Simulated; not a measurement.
# Magnetic state of EuAs2Rh2 from several starts

Wanted: the moments of EuAs2Rh2 and the energy of each order that was tried.

Main program and level: unnamed code; PBE with U = 6 eV on Eu f; plane-wave spin-polarised DFT, collinear, PAW, self-consistent single point; PAW set soft_1.

Report form: the programs' logs are mostly left out.

In doubt: couplings from runs with rigid moments are approximate, which bears on exchange couplings and what follows from them.

## (1) The starting structure

Symmetry: I4/mmm, No. 139, tetragonal system. The conventional cell has a = 4.075 Å, b = 4.075 Å, c = 11.295 Å, α = 90.00°, β = 90.00°, γ = 90.00°. Nearest to Eu lie 8 As at 3.25 Å and 8 Rh at 3.48 Å. As has 4 Rh at 2.43 Å and 1 As at 2.99 Å and 4 Eu at 3.25 Å nearest. Rh has 4 As at 2.43 Å and 4 Rh at 2.88 Å and 4 Eu at 3.48 Å nearest. Farther neighbours are not listed.

## (2) Run 1 (ferro +)

The first start has every moment pointing the same way.

The input, input.yaml:

```yaml
crystal:
  lattice:
    - [-2.0375, 2.0375, 5.6475]
    - [2.0375, -2.0375, 5.6475]
    - [2.0375, 2.0375, -5.6475]
  atoms:
    - { symbol: Eu, position: [0.0, 0.0, 0.0], spin: 7.0 }
    - { symbol: As, position: [0.63255197, 0.63255197, 0.0] }
    - { symbol: As, position: [0.36744803, 0.36744803, 0.0] }
    - { symbol: Rh, position: [0.75, 0.25, 0.5] }
    - { symbol: Rh, position: [0.25, 0.75, 0.5] }
magnetization:
  spin_polarized: true
kpoints:
  mp_grid: { grid: [10, 10, 10] }
hamiltonian:
  xc: pbe
  hubbard:
    sites: [{ species: Eu, l: f, u_eff: 6.0 }]
    projectors: ortho-atomic
  pseudopotentials: { kind: paw, paw: { folder: soft_1 } }
scf:
  occupations: { method: fermi_dirac, width: 0.05 }
  lower_state_search: "off"
checkpoint:
  write: ground.run
  compress: false
  write_wavefunctions: false
  write_every: 100000
output:
  write_density: true
  write_potential: true
  elf: true
  volumetric_format: npy
```

On the command line:

```console
$ dft run input.yaml --threads 4 --pin off --max-ram 8192MiB --backend cpu --events-out ev --progress --plain --runs-dir out
```

Elapsed: 37 s, on 4 threads of Intel Xeon Platinum 8488C (Sapphire Rapids), shared host; peak memory 1.2 GiB.

Site moment by atom:

```csv
atom,site moment (μB)
Eu1,6.94
As2,-0.01
As3,-0.01
Rh4,0.04
Rh5,0.04
```

The run ends ferromagnetic, with moments up to 6.94 μB.

Spin density in the ac plane of the conventional cell at fractional y = 0.000, with atoms of Eu and As and Rh within 0.2 Å of it.

Ten even steps from '_' (0 e/Å³) to '@' (13 e/Å³), each cell a mean:
```
**--____________________..++
____________________________
____________________________
____________________________
____________________________
____________________________
____________________________
____________________________
____________________________
____________________________
____________________________
____________________________
____________________________
____________________________
____________________________
____________________________
____________________________
____________________________
____________________________
____________________________
____________________________
____________________________
..________________________..
@@++..__________________::##
```
Columns run along a (4.1 Å), rows up along c (11.3 Å), edges of the conventional cell, whose origin can differ from the input's. Atoms in or near the plane, at fractional coordinates: Eu at (0.00, 0.00), As at (0.00, 0.63), As at (0.00, 0.37), Rh at (0.50, 0.75), Rh at (0.50, 0.25).

Valence density in the ac plane of the conventional cell at fractional y = 0.000, with atoms of Eu and As and Rh within 0.2 Å of it. It is the smooth field of the valence electrons, not physical close to the nuclei.

Ten steps, logarithmic in the rise over the least value, from '_' (0 e/Å³) to '@' (34 e/Å³), each cell a mean:
```
##**==::____________..--++##
==--::..______________..::--
..__________________________
__________....::....________
______..::==++++++--..______
______..--**######++::..____
........--++####**++::......
**==::..::--====--::..::--++
@@%%==::..............::++@@
%%**--..____________..::==##
::....________________....::
..__________________________
....______________________..
==--....______________..::--
@@##--....__________..::++%%
@@##--::......::......::++%%
==--::..::==++++++--::..::--
........==**######++::......
______..--++####**++::..____
________..::====--::..______
____________......__________
::....__________________....
++==--..______________::--++
%%##++::..__________..--++##
```
Columns run along a (4.1 Å), rows up along c (11.3 Å), edges of the conventional cell, whose origin can differ from the input's. Atoms in or near the plane, at fractional coordinates: Eu at (0.00, 0.00), As at (0.00, 0.63), As at (0.00, 0.37), Rh at (0.50, 0.75), Rh at (0.50, 0.25).

ELF in the ac plane of the conventional cell at fractional y = 0.000, with atoms of Eu and As and Rh within 0.2 Å of it. It is the smooth field of the valence electrons, not physical close to the nuclei.

Values, 24 rows by 14 columns, each cell a mean:
```
0.37 0.59 0.72 0.57 0.22 0.07 0.08 0.09 0.07 0.09 0.36 0.67 0.71 0.50
0.67 0.63 0.51 0.26 0.10 0.11 0.17 0.19 0.14 0.09 0.14 0.37 0.58 0.66
0.25 0.21 0.14 0.10 0.15 0.21 0.25 0.26 0.24 0.19 0.12 0.10 0.16 0.23
0.07 0.08 0.12 0.18 0.23 0.26 0.29 0.29 0.28 0.25 0.21 0.15 0.10 0.08
0.14 0.16 0.18 0.21 0.31 0.45 0.54 0.56 0.51 0.40 0.25 0.20 0.17 0.15
0.28 0.27 0.24 0.24 0.44 0.63 0.71 0.73 0.69 0.57 0.33 0.23 0.26 0.28
0.45 0.46 0.41 0.30 0.40 0.58 0.67 0.69 0.64 0.52 0.33 0.35 0.44 0.45
0.29 0.40 0.52 0.47 0.34 0.36 0.43 0.45 0.40 0.35 0.39 0.51 0.48 0.34
0.10 0.21 0.48 0.59 0.48 0.33 0.27 0.27 0.29 0.38 0.54 0.58 0.37 0.13
0.28 0.41 0.59 0.64 0.54 0.38 0.28 0.26 0.31 0.44 0.60 0.64 0.53 0.33
0.62 0.63 0.63 0.56 0.41 0.26 0.18 0.16 0.20 0.31 0.49 0.60 0.64 0.63
0.45 0.43 0.38 0.30 0.20 0.13 0.09 0.08 0.10 0.16 0.24 0.34 0.40 0.45
0.54 0.53 0.48 0.38 0.26 0.16 0.11 0.10 0.13 0.20 0.31 0.43 0.50 0.53
0.55 0.60 0.65 0.62 0.49 0.32 0.22 0.20 0.25 0.38 0.56 0.64 0.64 0.57
0.17 0.29 0.54 0.63 0.54 0.38 0.29 0.27 0.31 0.44 0.60 0.62 0.44 0.22
0.13 0.25 0.49 0.56 0.42 0.31 0.29 0.29 0.29 0.34 0.49 0.57 0.40 0.17
0.40 0.46 0.50 0.41 0.35 0.44 0.53 0.56 0.50 0.39 0.34 0.47 0.50 0.43
0.41 0.40 0.35 0.27 0.43 0.63 0.71 0.73 0.68 0.56 0.33 0.29 0.37 0.40
0.22 0.22 0.21 0.23 0.40 0.59 0.68 0.69 0.65 0.53 0.31 0.21 0.22 0.22
0.11 0.13 0.17 0.21 0.26 0.36 0.43 0.45 0.41 0.33 0.24 0.19 0.15 0.12
0.08 0.08 0.09 0.15 0.21 0.25 0.26 0.26 0.26 0.23 0.18 0.12 0.09 0.08
0.43 0.36 0.23 0.11 0.11 0.18 0.24 0.25 0.21 0.15 0.10 0.16 0.29 0.40
0.66 0.70 0.63 0.38 0.13 0.08 0.13 0.15 0.10 0.08 0.22 0.51 0.67 0.67
0.19 0.51 0.73 0.62 0.25 0.07 0.07 0.08 0.06 0.11 0.42 0.70 0.68 0.34
```
Columns run along a (4.1 Å), rows up along c (11.3 Å), edges of the conventional cell, whose origin can differ from the input's. Atoms in or near the plane, at fractional coordinates: Eu at (0.00, 0.00), As at (0.00, 0.63), As at (0.00, 0.37), Rh at (0.50, 0.75), Rh at (0.50, 0.25).

## (3) Run 2 (antiferro q=(1/2,1/2,1/2) +−)

Wavevectors q are in fractions of the reciprocal vectors of the first cell as typed.

Opposed moments come next; the k mesh has the same density, so that energies compare.

This order needs a doubled cell of 10 atoms.

input.yaml, the sections that differ from step 2:

```yaml
crystal:
  lattice:
    - [-4.075, 4.075, 11.295]
    - [0.0, 0.0, 11.295]
    - [0.0, 4.075, 0.0]
  atoms:
    - { symbol: Eu, position: [0.0, 0.0, 0.0], spin: 7.0 }
    - { symbol: Eu, position: [0.5, 0.0, 0.0], spin: -7.0 }
    - { symbol: As, position: [0.0, 0.63255197, 0.0] }
    - { symbol: As, position: [0.5, 0.63255197, 0.0] }
    - { symbol: As, position: [0.0, 0.36744803, 0.0] }
    - { symbol: As, position: [0.5, 0.36744803, 0.0] }
    - { symbol: Rh, position: [0.0, 0.25, 0.5] }
    - { symbol: Rh, position: [0.5, 0.25, 0.5] }
    - { symbol: Rh, position: [0.5, 0.75, 0.5] }
    - { symbol: Rh, position: [0.0, 0.75, 0.5] }
kpoints:
  mp_grid: { grid: [5, 10, 10] }
# magnetization, hamiltonian, scf, checkpoint: as in step 2
# output: removed
```

Wall time 55 s (4 threads); peak memory 2.2 GiB; 3.5 min of CPU time.

Site moment by atom:

```csv
atom,site moment (μB)
Eu1,6.94
Eu2,-6.94
As3,0.01
As4,-0.01
As5,0.01
As6,-0.01
Rh7,0.00
Rh8,0.00
Rh9,0.00
Rh10,0.00
```

The run ends antiferromagnetic, with moments up to 6.94 μB, 1.30 meV an atom below the first run in free energy.

## (4) Start 3: antiferro q=(0,1/2,0) +−

A self-consistent run from these starting moments shows which magnetic state they lead to.

This order needs a doubled cell of 10 atoms.

This run holds the same structure in another cell (a 12.680 → 6.340 Å, b 11.295 → 12.680 Å, c 4.075 → 6.340 Å, α 90.0 → 142.5°, β 71.3 → 142.5°, γ 27.0 → 54.1°).

input.yaml, the sections that differ from step 3:

```yaml
crystal:
  lattice:
    - [-2.0375, 2.0375, 5.6475]
    - [4.075, -4.075, 11.295]
    - [2.0375, 2.0375, -5.6475]
  atoms:
    - { symbol: Eu, position: [0.0, 0.0, 0.0], spin: 7.0 }
    - { symbol: Eu, position: [0.0, 0.5, 0.0], spin: -7.0 }
    - { symbol: As, position: [0.63255197, 0.316275985, 0.0] }
    - { symbol: As, position: [0.63255197, 0.816275985, 0.0] }
    - { symbol: As, position: [0.36744803, 0.183724015, 0.0] }
    - { symbol: As, position: [0.36744803, 0.683724015, 0.0] }
    - { symbol: Rh, position: [0.75, 0.125, 0.5] }
    - { symbol: Rh, position: [0.75, 0.625, 0.5] }
    - { symbol: Rh, position: [0.25, 0.375, 0.5] }
    - { symbol: Rh, position: [0.25, 0.875, 0.5] }
kpoints:
  mp_grid: { grid: [10, 5, 10] }
# magnetization, hamiltonian, scf, checkpoint: as in step 3
```

It took 74 s on 4 threads; peak memory 4 GiB.

Site moment by atom:

```csv
atom,site moment (μB)
Eu1,6.92
Eu2,-6.92
As3,0.00
As4,0.00
As5,0.00
As6,0.00
Rh7,-0.01
Rh8,0.01
Rh9,0.01
Rh10,-0.01
```

The run ends antiferromagnetic, with moments up to 6.92 μB, 0.965 meV an atom above the first run in free energy.

## (5) Run 4 (antiferro q=(0,0,1/2) +−)

This order needs a doubled cell of 10 atoms.

This run holds the same structure in another cell (b 12.680 → 6.340 Å, c 6.340 → 12.680 Å).

input.yaml, the sections that differ from step 4:

```yaml
crystal:
  lattice:
    - [-2.0375, 2.0375, 5.6475]
    - [2.0375, -2.0375, 5.6475]
    - [4.075, 4.075, -11.295]
  atoms:
    - { symbol: Eu, position: [0.0, 0.0, 0.0], spin: 7.0 }
    - { symbol: Eu, position: [0.0, 0.0, 0.5], spin: -7.0 }
    - { symbol: As, position: [0.63255197, 0.63255197, 0.0] }
    - { symbol: As, position: [0.63255197, 0.63255197, 0.5] }
    - { symbol: As, position: [0.36744803, 0.36744803, 0.0] }
    - { symbol: As, position: [0.36744803, 0.36744803, 0.5] }
    - { symbol: Rh, position: [0.75, 0.25, 0.25] }
    - { symbol: Rh, position: [0.75, 0.25, 0.75] }
    - { symbol: Rh, position: [0.25, 0.75, 0.25] }
    - { symbol: Rh, position: [0.25, 0.75, 0.75] }
kpoints:
  mp_grid: { grid: [10, 10, 5] }
# magnetization, hamiltonian, scf, checkpoint: as in step 4
```

Run time: 50 s. Hardware: 4 threads; peak memory 2.9 GiB.

The run ends antiferromagnetic, with moments up to 6.93 μB, 0.532 meV an atom above the first run in free energy.

## (6) Ranking

Lowest of the starts tried; no proof of the ground state. Ranking, by row:

```csv
typed order,final state,order kept,energy over the lowest (meV an atom),energy (meV a magnetic atom),largest moment (μB),net moment (μB a cell),atoms
"antiferro q=(1/2,1/2,1/2) +-",antiferromagnetic,yes,0,0,6.943,0,10
ferro +,ferromagnetic,yes,1.3,6.502,6.937,7.225,5
"antiferro q=(0,0,1/2) +-",antiferromagnetic,yes,1.832,9.161,6.926,0,10
"antiferro q=(0,1/2,0) +-",antiferromagnetic,yes,2.265,11.33,6.923,0,10
```

## (7) Do the couplings give these energies?

Couplings from a run on the lowest state (rigid moments), the nearest shells, then any above a tenth of the largest J:

```csv
pair,distance (Å),mean J (meV),range within the shell (meV)
Eu–Eu,4.08,1.12,0
Eu–Eu,5.76,0.402,0
Eu–Eu,6.34,-0.106,0
Eu–Eu,8.15,0.0883,0
Eu–Eu,8.57,-0.0695,0
Eu–Eu,9.11,-0.0465,0
Eu–Eu,10.33,-0.0480,0
Eu–Eu,11.29,-0.0430,0
```

With E = −Σ J e·e over ordered pairs, summed pair by pair out to 11.53 Å, the orders cost (meV a magnetic atom):

```csv
typed order,self-consistent,from the couplings
"antiferro q=(1/2,1/2,1/2) +-",0.0,0.0
ferro +,6.5,4.7
"antiferro q=(0,0,1/2) +-",9.2,10.5
"antiferro q=(0,1/2,0) +-",11.3,9.5
```

## (8) Outcome

- lowest state found: antiferromagnetic (typed antiferro q=(1/2,1/2,1/2) +−)
- largest site moment in that state: 6.94 μB
- net moment a cell in that state: 0 μB
- next state: ferromagnetic, 6.50 meV a magnetic atom higher

**Reading.** Of the runs that finished, the antiferromagnetic state from the start «antiferro q=(1/2,1/2,1/2) +−» lies lowest, with moments up to 6.94 μB, 6.5 meV a magnetic atom below the next, a ferromagnetic state. The moments on Eu change by no more than 1 % between the orders, so they keep their size. The couplings rank the orders otherwise than the self-consistent runs; why was not tested. These are free energies at a smearing of 0.05 eV; extrapolated to zero width the step to the next state is 7.58 meV a magnetic atom.

**Limits.** Only free energies at a smearing of 0.05 eV are compared; with states at the Fermi level the differences shift at zero width. Only 4 distinct end states were reached, which is no proof of the ground state: further patterns and wavevectors are not in the ranking. The cell is a database entry; whether it is the phase that this substance takes at low temperature was not checked, so the results belong to this structure alone. The program's own search for lower states was off in the run that this rests on. The 4f shell is half filled, so it carries no orbital moment to first order.

[Logs and program files are shortened in this print: banners, set-up blocks, solver, clock and traceback lines can be left out without a mark of their own.]

[Logs are printed without paths, hosts, clocks, repeated set-up lines and the standing remarks that a program may print on its own settings, such as how far it seeks lower states.]

[Hosts, paths, dates, database ids (printed as entryN), source tags and the programs' standing remarks are cut or masked in the printed files.]

[Where a cell is said to come from a database of computed structures, the database is the Materials Project.]
